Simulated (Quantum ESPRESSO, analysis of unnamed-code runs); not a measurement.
**LiBr (Fm-3m):H_i (0), modes by finite differences (Quantum ESPRESSO)**

Aim: the highest vibrational modes at H_i in LiBr (Fm-3m), charge 0, from forces under small displacements. Model: a cell of 54 host atoms with 1 H put in.

Calculated with Quantum ESPRESSO 7.5; Quantum ESPRESSO plane-wave DFT, PBE, GBRV 1.5 PBE potentials; relaxation and finite-displacement force constants of a defect supercell.

**1. The structure**

The cell holds 55 atoms: 27 Li, 27 Br and 1 H. Its edges and angles: a = 11.687 Å, b = 11.687 Å, c = 11.687 Å, α = 60.0°, β = 60.0°, γ = 60.0°. It derives from LiBr. Nearest the centre at fractional (0.417, 0.583, 0.583): H55 at 0.03 Å, Li35 at 1.38 Å, Br28 at 1.38 Å, Br34 at 3.05 Å, Br16 at 3.06 Å, Li47 at 3.07 Å, Li51 at 3.08 Å, Li29 at 3.08 Å.

The host's cell was relaxed beforehand at this level; the supercell's shortest repeat is 11.7 Å, and it is sampled at the zone centre.

**2. Relaxation**

Harmonic modes want a structure without forces; the start is slightly displaced and has no symmetry.

pw.in reads:

```
&CONTROL
  calculation = 'relax'
  prefix = 'pwscf'
  outdir = './tmp'
  pseudo_dir = './pseudo'
  tprnfor = .true.
  disk_io = 'low'
  nstep = 90
  forc_conv_thr = 0.00047
  etot_conv_thr = 0.0001
/
&SYSTEM
  ibrav = 0
  nat = 55
  ntyp = 3
  ecutwfc = 45
  ecutrho = 360
  nbnd = 144
  occupations = 'smearing'
  smearing = 'fd'
  degauss = 0.00073499
  nspin = 2
  starting_magnetization(1) = 0.1667
  starting_magnetization(2) = 0.0714
  starting_magnetization(3) = 0.5
  tot_magnetization = 1
  nosym = .true.
/
&ELECTRONS
  conv_thr = 6d-08
  electron_maxstep = 100
  mixing_beta = 0.3
/
&IONS
  ion_dynamics = 'bfgs'
/
ATOMIC_SPECIES
Li     6.9400 li_pbe_v1.4.uspp.F.UPF
Br    79.9040 br_pbe_v1.4.uspp.F.UPF
H      1.0080 h_pbe_v1.4.uspp.F.UPF
CELL_PARAMETERS angstrom
   0.0000000000    8.2641210545    8.2641210545
   8.2641210545    0.0000000000    8.2641210545
   8.2641210545    8.2641210545    0.0000000000
ATOMIC_POSITIONS crystal
Li     0.0000212160   -0.0005187968    0.0005210296
Br     0.1661623249    0.1653710955    0.1663457468
Li     0.0007150172   -0.0016084089    0.3350509074
Br     0.1679982093    0.1659829007    0.4995575574
Li    -0.0009666492    0.0009135549    0.6659444465
Br     0.1644004243    0.1681023021    0.8331597254
Li    -0.0011163166    0.3311067626   -0.0012242912
Br     0.1659759480    0.5011830838    0.1650568748
Li    -0.0025959582    0.3313611838    0.3355899979
Br     0.1672143664    0.4996579646    0.4993642674
Li     0.0000670338    0.3314902139    0.6657324748
Br     0.1676306541    0.4975702765    0.8342949565
Li     0.0003024924    0.6653048957    0.0013027416
Br     0.1669261751    0.8331895936    0.1666076590
Li     0.0024140675    0.6667189657    0.3310574661
Br     0.1689589988    0.8312576377    0.4992675119
Li     0.0030893908    0.6649608344    0.6672081820
Br     0.1683460601    0.8327006748    0.8317891925
Li     0.3340640599   -0.0008514605    0.0005088068
Br     0.5000867722    0.1653535168    0.1691909210
Li     0.3328440093    0.0007203258    0.3329817194
Br     0.5003736304    0.1659369258    0.4985748937
Li     0.3323558522   -0.0014248211    0.6697228117
Br     0.4995000612    0.1635502140    0.8350074504
Li     0.3348061741    0.3341420691   -0.0016494238
Br     0.4987428852    0.5005881219    0.1673298646
Li     0.3345546065    0.3313351628    0.3348773804
Br     0.5004859854    0.4992948071    0.5001539902
Li     0.3324908623    0.3341548921    0.6654870222
Br     0.5020535737    0.4991318310    0.8333963691
Li     0.3336533811    0.6657297302    0.0008931140
Br     0.4995696969    0.8348225192    0.1670871691
Li     0.3332873840    0.6636483989    0.3340085330
Br     0.5007540951    0.8309458020    0.4986932565
Li     0.3344668301    0.6640235299    0.6696075716
Br     0.5012000921    0.8330280974    0.8325060648
Li     0.6672773838    0.0006643059   -0.0009844961
Br     0.8318515380    0.1680047420    0.1662722628
Li     0.6659134719    0.0012248222    0.3321725594
Br     0.8351690722    0.1651807761    0.4999286352
Li     0.6659415944    0.0005097865    0.6663189781
Br     0.8344488591    0.1662097224    0.8301642181
Li     0.6677821021    0.3290486018    0.0004212226
Br     0.8325862081    0.5021610525    0.1658791513
Li     0.6662867375    0.3359805612    0.3309237917
Br     0.8317166203    0.5011195345    0.5014972722
Li     0.6669237733    0.3350702441    0.6646395854
Br     0.8330596247    0.4988338162    0.8335141276
Li     0.6672161056    0.6683989029   -0.0028686059
Br     0.8343618763    0.8323289755    0.1673913440
Li     0.6664919541    0.6658245178    0.3329150876
Br     0.8327133512    0.8334089350    0.4999388447
Li     0.6686866513    0.6676489207    0.6631821961
Br     0.8332920093    0.8339869300    0.8314613980
H      0.4138810246    0.5857404926    0.5834798121
K_POINTS gamma
```

The run is started by

```
> OMP_NUM_THREADS=1 mpirun -n 4 pw.x -in pw.in > pw.out
```

Output:

```text
[shortened: banners, details of potentials and solvers, and blank lines are left out]
     gamma-point specific algorithms are used
     bravais-lattice index     =            0
     lattice parameter (alat)  =      22.0857  a.u.
     unit-cell volume          =    7617.5727 (a.u.)^3
     number of atoms/cell      =           55
     number of atomic types    =            3
     number of electrons       =       271.00 (up: 136.00, down: 135.00)
     number of Kohn-Sham states=          144
     kinetic-energy cutoff     =      45.0000  Ry
     charge density cutoff     =     360.0000  Ry
     scf convergence threshold =      6.0E-08
     mixing beta               =       0.3000
     number of iterations used =            8  plain     mixing
     energy convergence thresh.=      1.0E-04
     force convergence thresh. =      4.7E-04
     Exchange-correlation=  SLA  PW   PBX  PBC
                           (   1   4   3   4   0   0   0)
     nstep                     =           90
     crystal axes: (cart. coord. in units of alat)
               a(1) = (   0.000000   0.707107   0.707107 )
               a(2) = (   0.707107   0.000000   0.707107 )
               a(3) = (   0.707107   0.707107   0.000000 )
     PseudoPot. # 1 for Li read from file:
     li_pbe_v1.4.uspp.F.UPF
     Pseudo is Ultrasoft, Zval =  3.0
     PseudoPot. # 2 for Br read from file:
     br_pbe_v1.4.uspp.F.UPF
     Pseudo is Ultrasoft + core correction, Zval =  7.0
[...]
PseudoPot. # 3 for H  read from file:
     h_pbe_v1.4.uspp.F.UPF
     Pseudo is Ultrasoft, Zval =  1.0
     atomic species   valence    mass     pseudopotential
     Li                3.00     6.94000     Li( 1.00)
     Br                7.00    79.90400     Br( 1.00)
     H                 1.00     1.00800     H ( 1.00)
     Starting magnetic structure
     atomic species   magnetization
     Li              0.167
     Br              0.071
     H               0.500
     No symmetry found
     site n.     atom                  positions (alat units)
         1        Li     tau(   1) = (   0.0000016   0.0003834  -0.0003518  )
         2        Br     tau(   2) = (   0.2345592   0.2351187   0.2344295  )
         3        Li     tau(   3) = (   0.2357795   0.2374224  -0.0006317  )
         4        Br     tau(   4) = (   0.4706082   0.4720332   0.2361603  )
[...]
number of k points=     1  Fermi-Dirac smearing, width (Ry)=  0.0007
                       cart. coord. in units 2pi/alat
        k(    1) = (   0.0000000   0.0000000   0.0000000), wk =   1.0000000
     Dense  grid:   439384 G-vectors     FFT dimensions: ( 135, 135, 135)
     Smooth grid:   155190 G-vectors     FFT dimensions: (  96,  96,  96)
     Generating pointlists ...
     new r_m :   0.0480 (alat units)  1.0600 (a.u.) for type    1
     new r_m :   0.0495 (alat units)  1.0939 (a.u.) for type    2
     new r_m :   0.0480 (alat units)  1.0600 (a.u.) for type    3
     starting charge     258.8294, renormalised to     271.0000
     Self-consistent Calculation
     iteration #  1     ecut=    45.00 Ry     beta= 0.30
     total energy              =   -1662.28517373 Ry
     estimated scf accuracy    <       1.00531892 Ry
     total magnetization       =     1.00 Bohr mag/cell
     absolute magnetization    =     1.87 Bohr mag/cell
     iteration #  2     ecut=    45.00 Ry     beta= 0.30
     total energy              =   -1662.39488927 Ry
     estimated scf accuracy    <       0.46519765 Ry
     total magnetization       =     1.00 Bohr mag/cell
[...]
[... 547 further cycles ...]
[...]
iteration #  5     ecut=    45.00 Ry     beta= 0.30
     total energy              =   -1662.58705828 Ry
     estimated scf accuracy    <          2.1E-09 Ry
     total magnetization       =     1.00 Bohr mag/cell
     absolute magnetization    =     1.06 Bohr mag/cell
     iteration #  6     ecut=    45.00 Ry     beta= 0.30
     Magnetic moment per site  (integrated on atomic sphere of radius R)
     atom   1 (R=0.048)  charge=  1.8791  magn=  0.0000
     atom   2 (R=0.050)  charge=  0.9882  magn=  0.0001
     atom   3 (R=0.048)  charge=  1.8809  magn=  0.0010
     atom   4 (R=0.050)  charge=  0.9871  magn=  0.0000
[...]
End of self-consistent calculation
 ------ SPIN UP ------------
          k = 0.0000 0.0000 0.0000 ( 19391 PWs)   bands (ev):
   -42.4800 -42.4514 -42.4501 -42.4497 -42.4476 -42.4382 -42.4373 -42.4362
   -42.4345 -42.4306 -42.4301 -42.4301 -42.4295 -42.4295 -42.4292 -42.4277
   -42.4203 -42.4195 -42.4180 -42.4176 -42.4175 -42.4086 -42.3688 -42.3647
   -42.2986 -42.2934 -42.1981 -11.4244 -11.1389 -11.1243 -11.0989 -11.0617
[...]
------ SPIN DOWN ----------
          k = 0.0000 0.0000 0.0000 ( 19391 PWs)   bands (ev):
   -42.4792 -42.4516 -42.4501 -42.4498 -42.4476 -42.4384 -42.4373 -42.4363
   -42.4345 -42.4305 -42.4302 -42.4300 -42.4296 -42.4295 -42.4291 -42.4276
   -42.4202 -42.4194 -42.4178 -42.4174 -42.4171 -42.4078 -42.3670 -42.3628
   -42.2924 -42.2868 -42.1778 -11.4106 -11.1045 -11.0863 -11.0796 -11.0610
[...]
the spin up/dw Fermi energies are     4.8148    4.8148 ev
!    total energy              =   -1662.58705828 Ry
     estimated scf accuracy    <          5.6E-10 Ry
     smearing contrib. (-TS)   =      -0.00000000 Ry
     internal energy E=F+TS    =   -1662.58705828 Ry
     The total energy is F=E-TS. E is the sum of the following terms:
     one-electron contribution =    -232.98488635 Ry
     hartree contribution      =     180.73491534 Ry
     xc contribution           =    -800.52395568 Ry
     ewald contribution        =    -809.81313160 Ry
     total magnetization       =     1.00 Bohr mag/cell
     absolute magnetization    =     1.06 Bohr mag/cell
     convergence has been achieved in   6 iterations
     Forces acting on atoms (cartesian axes, Ry/au):
     atom    1 type  1   force =     0.00011368    0.00002437   -0.00002611
     atom    2 type  2   force =     0.00007208    0.00005972    0.00007378
     atom    3 type  1   force =    -0.00004497    0.00030712   -0.00001894
     atom    4 type  2   force =     0.00001777   -0.00000749   -0.00000107
[...]
Total force =     0.001200     Total SCF correction =     0.000060
     Energy error            =      5.2E-06 Ry
     Gradient error          =      5.0E-04 Ry/Bohr
     number of scf cycles    =  72
     number of bfgs steps    =  71
     energy             old  =   -1662.5870530560 Ry
     energy             new  =   -1662.5870582815 Ry
     CASE: energy            _new < energy            _old
     new trust radius        =       0.0075567950 bohr
     new conv_thr            =       0.0000000006 Ry
ATOMIC_POSITIONS (crystal)
Li               0.0019812345       -0.0023398180        0.0011528505
Br               0.1683400429        0.1693250613        0.1624063790
Li              -0.0063634913        0.0059008899        0.3282143373
Br               0.1683959319        0.1674389091        0.4999165888
[...]
Generating pointlists ...
     Self-consistent Calculation
     iteration #  1     ecut=    45.00 Ry     beta= 0.30
     total energy              =   -1662.58706463 Ry
     estimated scf accuracy    <       0.00000308 Ry
     total magnetization       =     1.00 Bohr mag/cell
     absolute magnetization    =     1.06 Bohr mag/cell
     iteration #  2     ecut=    45.00 Ry     beta= 0.30
     total energy              =   -1662.58706488 Ry
     estimated scf accuracy    <       0.00000066 Ry
     total magnetization       =     1.00 Bohr mag/cell
[...]
iteration #  6     ecut=    45.00 Ry     beta= 0.30
     total energy              =   -1662.58706514 Ry
     estimated scf accuracy    <          8.1E-10 Ry
     total magnetization       =     1.00 Bohr mag/cell
     absolute magnetization    =     1.06 Bohr mag/cell
     iteration #  7     ecut=    45.00 Ry     beta= 0.30
     Magnetic moment per site  (integrated on atomic sphere of radius R)
     atom   1 (R=0.048)  charge=  1.8792  magn= -0.0000
     atom   2 (R=0.050)  charge=  0.9882  magn=  0.0001
     atom   3 (R=0.048)  charge=  1.8809  magn=  0.0010
     atom   4 (R=0.050)  charge=  0.9871  magn=  0.0000
[...]
End of self-consistent calculation
 ------ SPIN UP ------------
          k = 0.0000 0.0000 0.0000 ( 19391 PWs)   bands (ev):
   -42.4799 -42.4523 -42.4488 -42.4483 -42.4464 -42.4389 -42.4381 -42.4358
   -42.4342 -42.4306 -42.4305 -42.4304 -42.4301 -42.4297 -42.4290 -42.4276
   -42.4212 -42.4194 -42.4180 -42.4178 -42.4172 -42.4074 -42.3681 -42.3647
   -42.2981 -42.2943 -42.2014 -11.4245 -11.1406 -11.1241 -11.0976 -11.0615
[...]
------ SPIN DOWN ----------
          k = 0.0000 0.0000 0.0000 ( 19391 PWs)   bands (ev):
   -42.4790 -42.4524 -42.4489 -42.4483 -42.4464 -42.4391 -42.4381 -42.4359
   -42.4342 -42.4306 -42.4305 -42.4303 -42.4301 -42.4297 -42.4289 -42.4275
   -42.4211 -42.4193 -42.4176 -42.4176 -42.4170 -42.4067 -42.3663 -42.3627
   -42.2919 -42.2877 -42.1811 -11.4104 -11.1040 -11.0859 -11.0789 -11.0608
[...]
the spin up/dw Fermi energies are     4.8147    4.8147 ev
!    total energy              =   -1662.58706514 Ry
     estimated scf accuracy    <          1.7E-10 Ry
     smearing contrib. (-TS)   =      -0.00000000 Ry
     internal energy E=F+TS    =   -1662.58706514 Ry
     The total energy is F=E-TS. E is the sum of the following terms:
     one-electron contribution =    -232.97831549 Ry
     hartree contribution      =     180.73163034 Ry
     xc contribution           =    -800.52377353 Ry
     ewald contribution        =    -809.81660646 Ry
     total magnetization       =     1.00 Bohr mag/cell
     absolute magnetization    =     1.06 Bohr mag/cell
     convergence has been achieved in   7 iterations
     Forces acting on atoms (cartesian axes, Ry/au):
     atom    1 type  1   force =     0.00011153    0.00001260   -0.00002799
     atom    2 type  2   force =     0.00006490    0.00009816    0.00006198
     atom    3 type  1   force =    -0.00004875    0.00020186   -0.00002257
     atom    4 type  2   force =     0.00001602   -0.00005228    0.00005012
[...]
Total force =     0.001174     Total SCF correction =     0.000028
     Energy error            =      6.9E-06 Ry
     Gradient error          =      4.6E-04 Ry/Bohr
     bfgs converged in  73 scf cycles and  72 bfgs steps
     (criteria: energy <  1.0E-04 Ry, force <  4.7E-04 Ry/Bohr)
     End of BFGS Geometry Optimization
     Final energy             =   -1662.5870651448 Ry
Begin final coordinates
ATOMIC_POSITIONS (crystal)
Li               0.0019812345       -0.0023398180        0.0011528505
Br               0.1683400429        0.1693250613        0.1624063790
Li              -0.0063634913        0.0059008899        0.3282143373
Br               0.1683959319        0.1674389091        0.4999165888
[...]
End final coordinates
   JOB DONE.
```

It took 80 min on 4 MPI ranks of Arm Neoverse V1, shared host; peak memory 2.6 GiB.

[end of part 1 of 2]

[Logs are printed without paths, hosts, clocks, repeated set-up lines and the standing remarks that a program may print on its own settings, such as how far it seeks lower states.]

[Hosts, paths, dates, database ids (printed as entryN), source tags and the programs' standing remarks are cut or masked in the printed files.]
